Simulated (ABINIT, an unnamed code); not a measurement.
# CsH (Fm-3m): the gap against temperature

Wanted: the electron-phonon correction to the gap of CsH (Fm-3m).

Method: DFT LDA, scalar-relativistic, plane waves, PseudoDojo norm-conserving pseudopotentials, in ABINIT 10.8.3.

Most raw output is cut from this account.

The database entry behind the starting cell differs from later determinations by our own check (0.1 to 0.3 % short, probably kX units), so it need not match the best structure at ambient conditions.

### 1. Set-up

The structure is cubic, space group Fm-3m (No. 225). Conventional cell: a = 6.376 Å, b = 6.376 Å, c = 6.376 Å, α = 90.00°, β = 90.00°, γ = 90.00°. Cs has 6 H at 3.19 Å nearest. Nearest to H lie 6 Cs at 3.19 Å. Farther neighbours are not listed.

Coordinates:

```cif
data_structure
_symmetry_space_group_name_H-M 'Fm-3m'
_symmetry_Int_Tables_number 225
_cell_length_a 6.3760
_cell_length_b 6.3760
_cell_length_c 6.3760
_cell_angle_alpha 90.000
_cell_angle_beta 90.000
_cell_angle_gamma 90.000
_cell_volume 259.21
loop_
_atom_site_label
_atom_site_type_symbol
_atom_site_symmetry_multiplicity
_atom_site_Wyckoff_symbol
_atom_site_fract_x
_atom_site_fract_y
_atom_site_fract_z
_atom_site_occupancy
Cs1 Cs 4 a 0.00000 0.00000 0.00000 1
H1 H 4 b 0.00000 0.50000 0.00000 1
```

### 2. A first look

A first run with smearing and empty bands tells whether the crystal has a gap, which decides between fixed occupations and smearing later on.

Contents of probe.abi:

```
# ground state
tolvrs 1.0d-08
prtden 1
prtwf 1
prtpot 1

# basis, mesh and filling
ecut 31.0
ngkpt 6 6 6
nshiftk 1
shiftk 0.0 0.0 0.0
istwfk *1
occopt 7
tsmear 0.005
nband 11
nstep 100
diemac 9.0
prtebands 0
prtgsr 0

# cell and atoms
acell 3*1.0 Angstrom
rprim 
    -3.188 0.0 3.188
    0.0 3.188 3.188
    -3.188 3.188 0.0
ntypat 2
znucl 55 1
natom 2
typat 1 2
xred 
    0.0 0.0 0.0
    0.5 0.5 0.5
pp_dirpath "./pseudo"
pseudos "Cs.upf, H.upf"
```

Command:

```sh
$ OMP_NUM_THREADS=1 mpirun -n 2 abinit probe.abi > probe.log
```

The job ended after 11 s (2 MPI ranks of Arm Neoverse V2, shared host).

Numbers from this step:

* volume per atom: 32.40 Å³
* pressure: -1.285 GPa
* gap on the k-mesh: 1.956 eV

A gap of 2.0 eV opens on this mesh, so the crystal is taken as an insulator; the printed pressure holds the stress of the finite basis too.

### 3. Relaxation

Frequencies change by per cents with a per cent of volume, so the structure is first brought to rest at this level of theory.

Contents of relax.abi:

```
# relaxation
ionmov 2
optcell 2
ecutsm 0.5
dilatmx 1.08
ntime 40
tolmxf 1.0d-05
tolvrs 1.0d-14
prtwf 0
prtden 0
chksymtnons 0

# basis, mesh and filling
ecut 31.0
ngkpt 6 6 6
nshiftk 1
shiftk 0.0 0.0 0.0
istwfk *1
occopt 1
nband 5
nstep 100
diemac 9.0
prtebands 0
prtgsr 0

# cell and atoms
acell 3*1.0 Angstrom
rprim 
    -3.188 0.0 3.188
    0.0 3.188 3.188
    -3.188 3.188 0.0
ntypat 2
znucl 55 1
natom 2
typat 1 2
xred 
    0.0 0.0 0.0
    0.5 0.5 0.5
pp_dirpath "./pseudo"
pseudos "Cs.upf, H.upf"
```

Command:

```sh
$ OMP_NUM_THREADS=1 mpirun -n 2 abinit relax.abi > relax.log
```

Elapsed: 29 s, on 2 MPI ranks; 57 s of CPU time.

Relaxation path:

| step | energy less that of the first step (eV) | largest force (eV/Å) | volume (Å³) |
| --- | --- | --- | --- |
| 1 | 0.0000 | 0.0000 | 64.80 |
| 2 | -0.0019 | 0.0000 | 64.55 |
| 3 | -0.0352 | 0.0000 | 55.62 |
| 4 | -0.0359 | 0.0000 | 56.74 |
| 5 | -0.0359 | 0.0000 | 56.60 |

```csv
"conventional cell, symmetrised",before,after,change
a (Å),6.376,6.095,-4.4 %
b (Å),6.376,6.095,-4.4 %
c (Å),6.376,6.095,-4.4 %
volume (Å³/atom),32.40,28.30,-12.7 %
```

Final coordinates:

```xyz
2
Lattice="-3.0474 0.0000 3.0474 0.0000 3.0474 3.0474 -3.0474 3.0474 0.0000" Properties=species:S:1:pos:R:3 pbc="T T T"
Cs    0.0000    0.0000    0.0000
H    -3.0474    3.0474    3.0474
```

This step gave:

```yaml
volume_per_atom: 28.30 Å³
pressure: -1.39e-4 GPa
```

The volume changes by -12.7 % in this run and stands -12.7 % from the first cell.

### 4. Self-consistent run for the response

First-order wavefunctions inherit every error of the ground state, hence the very tight tolvrs.

Contents of gs.abi:

```
# ground state
tolvrs 1.0d-16
prtden 1
prtwf 1
prtpot 1

# basis, mesh and filling
ecut 31.0
ngkpt 6 6 6
nshiftk 1
shiftk 0.0 0.0 0.0
istwfk *1
occopt 1
nband 5
nstep 100
diemac 9.0
prtebands 0
prtgsr 0

# cell and atoms
acell 3*1.0 Angstrom
rprim 
    -3.047439525 0.0 3.047439525
    0.0 3.047439525 3.047439525
    -3.047439525 3.047439525 0.0
ntypat 2
znucl 55 1
natom 2
typat 1 2
xred 
    0.0 0.0 0.0
    0.5 0.5 0.5
pp_dirpath "./pseudo"
pseudos "Cs.upf, H.upf"
```

Command:

```sh
$ OMP_NUM_THREADS=1 mpirun -n 2 abinit gs.abi > gs.log
```

The job ended after 8.3 s (2 MPI ranks).

Read from the output:

* pressure: -0.02837 GPa

The cell stands at -0.028 GPa, close enough for phonons.

### 5. Empty bands

Empty bands on the ground state's density check that the gap assumed so far is there in this cell.

Contents of gap.abi:

```
# empty bands on the ground state's density
iscf -2
getden_filepath "gso_DEN"
tolwfr 1.0d-12
nbdbuf 2
prtwf 0

# basis, mesh and filling
ecut 31.0
ngkpt 6 6 6
nshiftk 1
shiftk 0.0 0.0 0.0
istwfk *1
occopt 1
nband 9
nstep 100
diemac 9.0
prtebands 0
prtgsr 0

# cell and atoms
acell 3*1.0 Angstrom
rprim 
    -3.047439525 0.0 3.047439525
    0.0 3.047439525 3.047439525
    -3.047439525 3.047439525 0.0
ntypat 2
znucl 55 1
natom 2
typat 1 2
xred 
    0.0 0.0 0.0
    0.5 0.5 0.5
pp_dirpath "./pseudo"
pseudos "Cs.upf, H.upf"
```

Command:

```sh
$ OMP_NUM_THREADS=1 mpirun -n 2 abinit gap.abi > gap.log
```

Run time: 8.2 s. Hardware: 2 MPI ranks.

Numbers from this step:

```
gap on the k-mesh : 1.752 eV
```

In this cell the gap on the mesh is 1.8 eV, direct, so fixed occupations hold.

### 6. Linear response at Γ

The derivative of the wavefunctions by k comes first, since the response to a field is built on it; then the field and the displacements that symmetry doesn't supply are solved at q = 0.

It reads the wavefunctions written in step 4.

Contents of dfpt_gamma.abi:

```
ndtset 2

# common to the responses
getwfk_filepath "gso_WFK"
kptopt 2
nqpt 1
qpt 0.0 0.0 0.0
asr 0
chneut 0

# d/dk
rfelfd1 2
rfdir1 1 1 1
iscf1 -3
tolwfr1 1.0d-20

# displacements, field
rfphon2 1
rfatpol2 1 2
rfdir2 1 1 1
rfelfd2 3
getddk2 1
tolvrs2 1.0d-10
prtwf2 0
prtpot2 1

# basis, mesh and filling
ecut 31.0
ngkpt 6 6 6
nshiftk 1
shiftk 0.0 0.0 0.0
istwfk *1
occopt 1
nband 5
nstep 100
diemac 9.0
prtebands 0
prtgsr 0

# cell and atoms
acell 3*1.0 Angstrom
rprim 
    -3.047439525 0.0 3.047439525
    0.0 3.047439525 3.047439525
    -3.047439525 3.047439525 0.0
ntypat 2
znucl 55 1
natom 2
typat 1 2
xred 
    0.0 0.0 0.0
    0.5 0.5 0.5
pp_dirpath "./pseudo"
pseudos "Cs.upf, H.upf"
```

Command:

```sh
$ OMP_NUM_THREADS=1 mpirun -n 2 abinit dfpt_gamma.abi > dfpt_gamma.log
```

Wall time 3.2 min (2 MPI ranks); 6.4 min of CPU time.

Numbers from this step:

| Item | Value |
| --- | --- |
| miss of the charge sum rule | 0.004325 e |
| largest acoustic frequency at the zone centre before the sum rule | 0.08 cm⁻¹ |
| highest optical zone-centre mode (no LO-TO term) | 452.2 cm⁻¹ |
| lowest optical zone-centre mode | 452.2 cm⁻¹ |
| mean high-frequency dielectric constant | 3.644 |
| largest Born charge in size (third of the trace) | 1.159 e |

Born charge (rows field, columns displacement), before the sum rule (e), principal values of the symmetric part by kind of site:

```
atom  atoms with these values    low  middle   high   mean
 Cs1                        1   1.15    1.15   1.15   1.15
  H2                        1  -1.16   -1.16  -1.16  -1.16
```

In full for H2:

```
-1.16  0.00  0.00
 0.00 -1.16  0.00
 0.00  0.00 -1.16
```

High-frequency dielectric tensor:

```
3.64 0.00 0.00
0.00 3.64 0.00
0.00 0.00 3.64
```

The acoustic modes at Γ come out as far as 0.1 cm⁻¹ from zero, where they should vanish, a small numerical error; the Born charges miss their sum rule by 0.0043 e, which is good.

### 7. Phonons on a q mesh

Linear response treats each wavevector of the 2×2×2 mesh in the unit cell; the first-order potentials are kept for the electron-phonon matrix elements.

Contents of dfpt_q.abi:

```
ndtset 2

# wavevectors
qpt1 0.5 0.0 0.0
qpt2 0.5 0.5 0.0

# displacements
getwfk_filepath "gso_WFK"
getwfq_filepath "gso_WFK"
kptopt 3
nqpt 1
rfphon 1
rfatpol 1 2
rfdir 1 1 1
tolvrs 1.0d-10
prtwf 0
prtpot 1

# basis, mesh and filling
ecut 31.0
ngkpt 6 6 6
nshiftk 1
shiftk 0.0 0.0 0.0
istwfk *1
occopt 1
nband 5
nstep 100
diemac 9.0
prtebands 0
prtgsr 0

# cell and atoms
acell 3*1.0 Angstrom
rprim 
    -3.047439525 0.0 3.047439525
    0.0 3.047439525 3.047439525
    -3.047439525 3.047439525 0.0
ntypat 2
znucl 55 1
natom 2
typat 1 2
xred 
    0.0 0.0 0.0
    0.5 0.5 0.5
pp_dirpath "./pseudo"
pseudos "Cs.upf, H.upf"
```

Command:

```sh
$ OMP_NUM_THREADS=1 mpirun -n 2 abinit dfpt_q.abi > dfpt_q.log
```

Run time: 5.3 min. Hardware: 2 MPI ranks; 11 min of CPU time.

This step gave:

| Item | Value |
| --- | --- |
| lowest mode on the q mesh (acoustic ones at the zone centre apart) | 27.43 cm⁻¹ |

Frequencies (cm⁻¹) before the sum rule at the irreducible wavevectors but Γ, which is solved apart; negative means imaginary. Frequencies by wavevector:

```csv
q (fractions),star,mode 1,mode 2,mode 3,mode 4,mode 5,mode 6
0.5 0 0,4,41.8,41.8,64.08,567.2,567.2,739.6
0.5 0.5 0,3,27.43,27.43,57.27,471.7,471.7,519
```

### 8. Interpolated phonon bands

anaddb transforms the dynamical matrices to force constants, with the dipole-dipole part treated apart, and back along the path; points of the mesh come back as solved, but for the sum rule and, in polar crystals, the LO-TO term at Γ; the rest is interpolation.

Contents of anaddb.abi:

```
ddb_filepath "all_DDB"
output_file "anaddb.abo"
outdata_prefix "anaddb"
ifcflag 1
ngqpt 2 2 2
nqshft 1
q1shft 0.0 0.0 0.0
asr 1
chneut 1
dipdip 1
dipquad 0
quadquad 0
enunit 0
eivec 0
nph1l 62
qph1l 
    0.0 5.0d-06 5.0d-06 1.0
    0.0 0.05 0.05 1.0
    0.0 0.1 0.1 1.0
    0.0 0.15 0.15 1.0
    0.0 0.2 0.2 1.0
    0.0 0.25 0.25 1.0
    0.0 0.3 0.3 1.0
    0.0 0.35 0.35 1.0
    0.0 0.4 0.4 1.0
    0.0 0.45 0.45 1.0
    0.0 0.5 0.5 1.0
    0.0 0.5125 0.4875 1.0
    0.0 0.525 0.475 1.0
    0.0 0.5375 0.4625 1.0
    0.0 0.55 0.45 1.0
    0.0 0.5625 0.4375 1.0
    0.0 0.575 0.425 1.0
    0.0 0.5875 0.4125 1.0
    0.0 0.6 0.4 1.0
    0.0 0.6125 0.3875 1.0
    0.0 0.625 0.375 1.0
    -0.375 0.375 0.0 1.0
    -0.3375 0.3375 0.0 1.0
    -0.3 0.3 0.0 1.0
    -0.2625 0.2625 0.0 1.0
    -0.225 0.225 0.0 1.0
    -0.1875 0.1875 0.0 1.0
    -0.15 0.15 0.0 1.0
    -0.1125 0.1125 0.0 1.0
    -0.075 0.075 0.0 1.0
    -0.0375 0.0375 0.0 1.0
    0.0 5.0d-06 0.0 1.0
    0.0 0.05 0.0 1.0
    0.0 0.1 0.0 1.0
    0.0 0.15 0.0 1.0
    0.0 0.2 0.0 1.0
    0.0 0.25 0.0 1.0
    0.0 0.3 0.0 1.0
    0.0 0.35 0.0 1.0
    0.0 0.4 0.0 1.0
    0.0 0.45 0.0 1.0
    0.0 0.5 0.0 1.0
    -0.025 0.5 0.025 1.0
    -0.05 0.5 0.05 1.0
    -0.075 0.5 0.075 1.0
    -0.1 0.5 0.1 1.0
    -0.125 0.5 0.125 1.0
    -0.15 0.5 0.15 1.0
    -0.175 0.5 0.175 1.0
    -0.2 0.5 0.2 1.0
    -0.225 0.5 0.225 1.0
    -0.25 0.5 0.25 1.0
    -0.225 0.5 0.275 1.0
    -0.2 0.5 0.3 1.0
    -0.175 0.5 0.325 1.0
    -0.15 0.5 0.35 1.0
    -0.125 0.5 0.375 1.0
    -0.1 0.5 0.4 1.0
    -0.075 0.5 0.425 1.0
    -0.05 0.5 0.45 1.0
    -0.025 0.5 0.475 1.0
    0.0 0.5 0.5 1.0
```

Contents of mrgddb.in:

```
all_DDB
merged
3
dfpt_gammao_DS2_DDB
dfpt_qo_DS1_DDB
dfpt_qo_DS2_DDB
```

Command:

```sh
$ mrgddb < mrgddb.in > mrgddb.log
$ OMP_NUM_THREADS=1 anaddb anaddb.abi > anaddb.log
```

The job ended after 0.61 s (1 thread).

Read from the output:

| Quantity | Value |
| --- | --- |
| lowest frequency on the path | 0 cm⁻¹ |

Anaddb, dipole-dipole term. The phonon branches at the labelled points (cm⁻¹):

```csv
point,branch 1,branch 2,branch 3,branch 4,branch 5,branch 6
Γ,0,0,0,452,452,724
halfway,24,24,57,510,510,666
X,27,27,57,472,472,519
halfway,31,36,56,480,498,527
U,37,49,51,500,545,559
jump to K,37,49,51,500,545,559
halfway,30,40,53,512,543,708
Γ,0,0,0,452,452,724
halfway,33,33,46,513,513,732
L,42,42,64,567,567,740
halfway,42,45,58,535,553,656
W,45,45,48,532,534,534
halfway,34,40,54,499,503,531
X,27,27,57,472,472,519
```

All branches are real along the path.

### 9. Sums over the zone

Sums over the zone need many more wavevectors than were solved, so the interpolation is sampled on a dense mesh.

Contents of anaddb.abi:

```
ddb_filepath "all_DDB"
output_file "anaddb.abo"
outdata_prefix "anaddb"
ifcflag 1
ngqpt 2 2 2
nqshft 1
q1shft 0.0 0.0 0.0
asr 1
chneut 1
dipdip 1
dipquad 0
quadquad 0
prtdos 2
ng2qpt 13 13 13
dosdeltae 4.5563e-06
ntemper 11
temperinc 100.0
tempermin 0.0
```

Command:

```sh
$ OMP_NUM_THREADS=1 anaddb anaddb.abi > anaddb.log
```

Elapsed: 1.4 s, on 1 thread.

Numbers from this step:

```
share of modes beyond 3i cm⁻¹ on the dense interpolated mesh : 0
zero-point energy per atom                                   : 56.8 meV
heat capacity at 300 K                                       : 19.41 J/(mol atoms K)
vibrational entropy at 300 K                                 : 35.82 J/(mol atoms K)
```

The phonon density of states has structure finer than the step of the table below, so its rows give means over 25 cm⁻¹, whole bins alone (the curve runs from -30 to 770 cm⁻¹). Peaks (cm⁻¹: height): 40.0: 0.149, 60.0: 0.0860, 520.0: 0.0406.

Tetrahedra. Phonon density of states against wavenumber; means over each step:

wavenumber (cm⁻¹), phonon density of states (1/cm⁻¹/cell) and a bar:
```
        0      0.000 
       25      0.038 ###############
       50      0.077 ##############################
       75      0.005 ##
      100      0.000 
      125      0.000 
      150      0.000 
      175      0.000 
      200      0.000 
      225      0.000 
      250      0.000 
      275      0.000 
      300      0.000 
      325      0.000 
      350      0.000 
      375      0.000 
      400      0.000 
      425      0.000 
      450      0.000 
      475      0.003 #
      500      0.018 #######
      525      0.034 #############
      550      0.027 ###########
      575      0.005 ##
      600      0.004 ##
      625      0.004 ##
      650      0.005 ##
      675      0.006 ##
      700      0.007 ###
      725      0.006 ##
      750      0.000
```

Harmonic thermodynamic functions per atom, summed over the density of states scaled to three modes an atom; melting is ignored. Thermodynamic functions:

```csv
T (K),F_vib (meV/atom),S (J/mol-atom/K),C_V (J/mol-atom/K)
0,56.8,0,0
50,54.42,10.95,10.9
100,46.45,19.02,12.33
200,21.42,28.62,16.08
300,-12.11,35.82,19.41
400,-52.38,41.7,21.35
500,-98.21,46.6,22.48
600,-148.7,50.76,23.16
700,-203.2,54.37,23.6
800,-261.3,57.54,23.9
900,-322.4,60.36,24.11
1000,-386.3,62.91,24.26
```

At 300 K the heat capacity has reached 78 % of the Dulong-Petit value.

### 10. Zone-centre analysis

anaddb reads the merged derivatives, imposes the acoustic sum rule and charge neutrality, and adds the LO-TO term along chosen directions.

Contents of anaddb.abi:

```
ddb_filepath "gamma_DDB"
output_file "anaddb.abo"
outdata_prefix "anaddb"
asr 1
chneut 1
enunit 2
eivec 1
nph1l 1
qph1l 0.0 0.0 0.0 1.0
dieflag 1
nph2l 3
qph2l 
    1.0 0.0 0.0 0.0
    0.0 0.0 1.0 0.0
    1.0 1.0 1.0 0.0
```

Contents of mrgddb.in:

```
gamma_DDB
merged
2
dfpt_gammao_DS2_DDB
gso_DDB
```

Command:

```sh
$ mrgddb < mrgddb.in > mrgddb.log
$ OMP_NUM_THREADS=1 anaddb anaddb.abi > anaddb.log
```

The job ended after 0.52 s (1 thread).

Read from the output:

```yaml
mean_static_dielectric_constant: 9.330
highest_mode_moved_by_the_lo_to_term: 723.6 cm⁻¹
```

No LO-TO term; unit eigenvectors of the mass-weighted matrix, from anaddb's displacements. The modes at Γ (shares of kinetic energy by element, %):

```
mode  frequency (cm⁻¹)  symmetry  Cs %  H %
   1               0.0  acoustic    99    1
   2               0.0  acoustic    99    1
   3               0.0  acoustic    99    1
   4             452.2       T1u     1   99
   5             452.2       T1u     1   99
   6             452.2       T1u     1   99
```

Displacements in mode 5 (452.2 cm⁻¹), the largest set to 1:
```
Cs1  0.00  0.01  0.00
H2   0.00 -1.00  0.00
```

Trace of the oscillator strength, degenerate modes summed. Infrared lines, with heights relative to the strongest:

| position (cm⁻¹) | lines merged | IR intensity, relative |
| --- | --- | --- |
| 452 | 3 | 100 |

Static dielectric tensor (ions relaxed, fixed cell):

```
9.33 0.00 0.00
0.00 9.33 0.00
0.00 0.00 9.33
```

### 11. Levels on a dense mesh

The self-energy needs states at k+q for every q of the fine mesh, and a few empty bands; the higher ones come from a Sternheimer equation.

Contents of nscf.abi:

```
# bands on a dense mesh
iscf -2
getden_filepath "gso_DEN"
tolwfr 1.0d-16
nbdbuf 2
prtwf 1

# basis, mesh and filling
ecut 31.0
ngkpt 12 12 12
nshiftk 1
shiftk 0.0 0.0 0.0
istwfk *1
occopt 1
nband 13
nstep 100
diemac 9.0
prtebands 0
prtgsr 0

# cell and atoms
acell 3*1.0 Angstrom
rprim 
    -3.047439525 0.0 3.047439525
    0.0 3.047439525 3.047439525
    -3.047439525 3.047439525 0.0
ntypat 2
znucl 55 1
natom 2
typat 1 2
xred 
    0.0 0.0 0.0
    0.5 0.5 0.5
pp_dirpath "./pseudo"
pseudos "Cs.upf, H.upf"
```

Command:

```sh
$ OMP_NUM_THREADS=1 mpirun -n 2 abinit nscf.abi > nscf.log
```

It took 75 s on 2 MPI ranks.

### 12. Band edges against temperature

Fan and Debye-Waller terms are first summed on the solved q mesh alone.

Contents of zpr.abi:

```
# electron-phonon self-energy
optdriver 7
eph_task 4
getwfk_filepath "nscfo_WFK"
getddb_filepath "all_DDB"
getdvdb_filepath "all_DVDB"
getpot_filepath "gso_POT"
eph_stern 1
ddb_ngqpt 2 2 2
eph_ngqpt_fine 2 2 2
eph_intmeth 1
zcut 0.1 eV
tmesh 0.0 100.0 7
gw_qprange 0
symsigma 1
eph_np_pqbks 1 2 1 1 1
dipquad 0
quadquad 0
prtphdos 0
ph_nqpath 0

# basis, mesh and filling
ecut 31.0
ngkpt 12 12 12
nshiftk 1
shiftk 0.0 0.0 0.0
istwfk *1
occopt 1
nband 11
nstep 100
diemac 9.0
prtebands 0
prtgsr 0

# cell and atoms
acell 3*1.0 Angstrom
rprim 
    -3.047439525 0.0 3.047439525
    0.0 3.047439525 3.047439525
    -3.047439525 3.047439525 0.0
ntypat 2
znucl 55 1
natom 2
typat 1 2
xred 
    0.0 0.0 0.0
    0.5 0.5 0.5
pp_dirpath "./pseudo"
pseudos "Cs.upf, H.upf"
```

Command:

```sh
$ OMP_NUM_THREADS=1 mpirun -n 2 abinit zpr.abi > zpr.log
```

Run time: 2.8 s. Hardware: 2 MPI ranks.

The run ended normally, but on settings that are not sound.

### 13. Electron-phonon self-energy

The sum is carried to a 6×6×6 mesh with interpolated potentials, at a broadening of 0.1 eV.

zpr.abi: that of step 12 with these lines changed.

```diff
@@ -9,3 +9,3 @@
 ddb_ngqpt 2 2 2
-eph_ngqpt_fine 2 2 2
+eph_ngqpt_fine 6 6 6
 eph_intmeth 1
```

Elapsed: 15 s, on 2 MPI ranks.

Read from the output:

```
Kohn-Sham gap on the mesh   : 1.752 eV
zero-point shift of the gap : -71 meV
shift of the gap at 300 K   : 11 meV
```

At zero temperature. Terms at the band edges:

```csv
edge,k (fractions),Kohn-Sham level (eV),Fan (meV),Debye-Waller (meV),sum (meV),Z
valence top,0.5 0 0,2.722,-2389,2439,50,0.904
conduction bottom,0.5 0 0,4.474,-33,12,-21,0.94
```

At 0 K, on the mass shell, the valence top moves by +50 meV and the conduction bottom by -21 meV; Fan and Debye-Waller terms partly cancel.

### 14. Electron-phonon self-energy

The sum is carried to a 12×12×12 mesh with interpolated potentials, at a broadening of 0.1 eV.

zpr.abi: that of step 13 with these lines changed.

```diff
@@ -9,3 +9,3 @@
 ddb_ngqpt 2 2 2
-eph_ngqpt_fine 6 6 6
+eph_ngqpt_fine 12 12 12
 eph_intmeth 1
```

Wall time 69 s (2 MPI ranks).

This step gave:

- zero-point shift of the gap: -121 meV
- shift of the gap at 300 K: -47 meV

At zero temperature. Terms at the band edges:

```
             edge  k (fractions)  Kohn-Sham level (eV)  Fan (meV)  Debye-Waller (meV)  sum (meV)      Z
      valence top        0.5 0 0                 2.722      -2365                2442         77  0.842
conduction bottom        0.5 0 0                 4.474        -57                  13        -44  0.887
```

At 0 K, on the mass shell, the valence top moves by +77 meV and the conduction bottom by -44 meV; Fan and Debye-Waller terms partly cancel.

[end of part 1 of 2]

[Host names and launcher messages were left out of these logs when they were recorded.]

[Logs are printed without paths, hosts, clocks, repeated set-up lines and the standing remarks that a program may print on its own settings, such as how far it seeks lower states.]

[Hosts, paths, dates, database ids (printed as entryN), source tags and the programs' standing remarks are cut or masked in the printed files.]
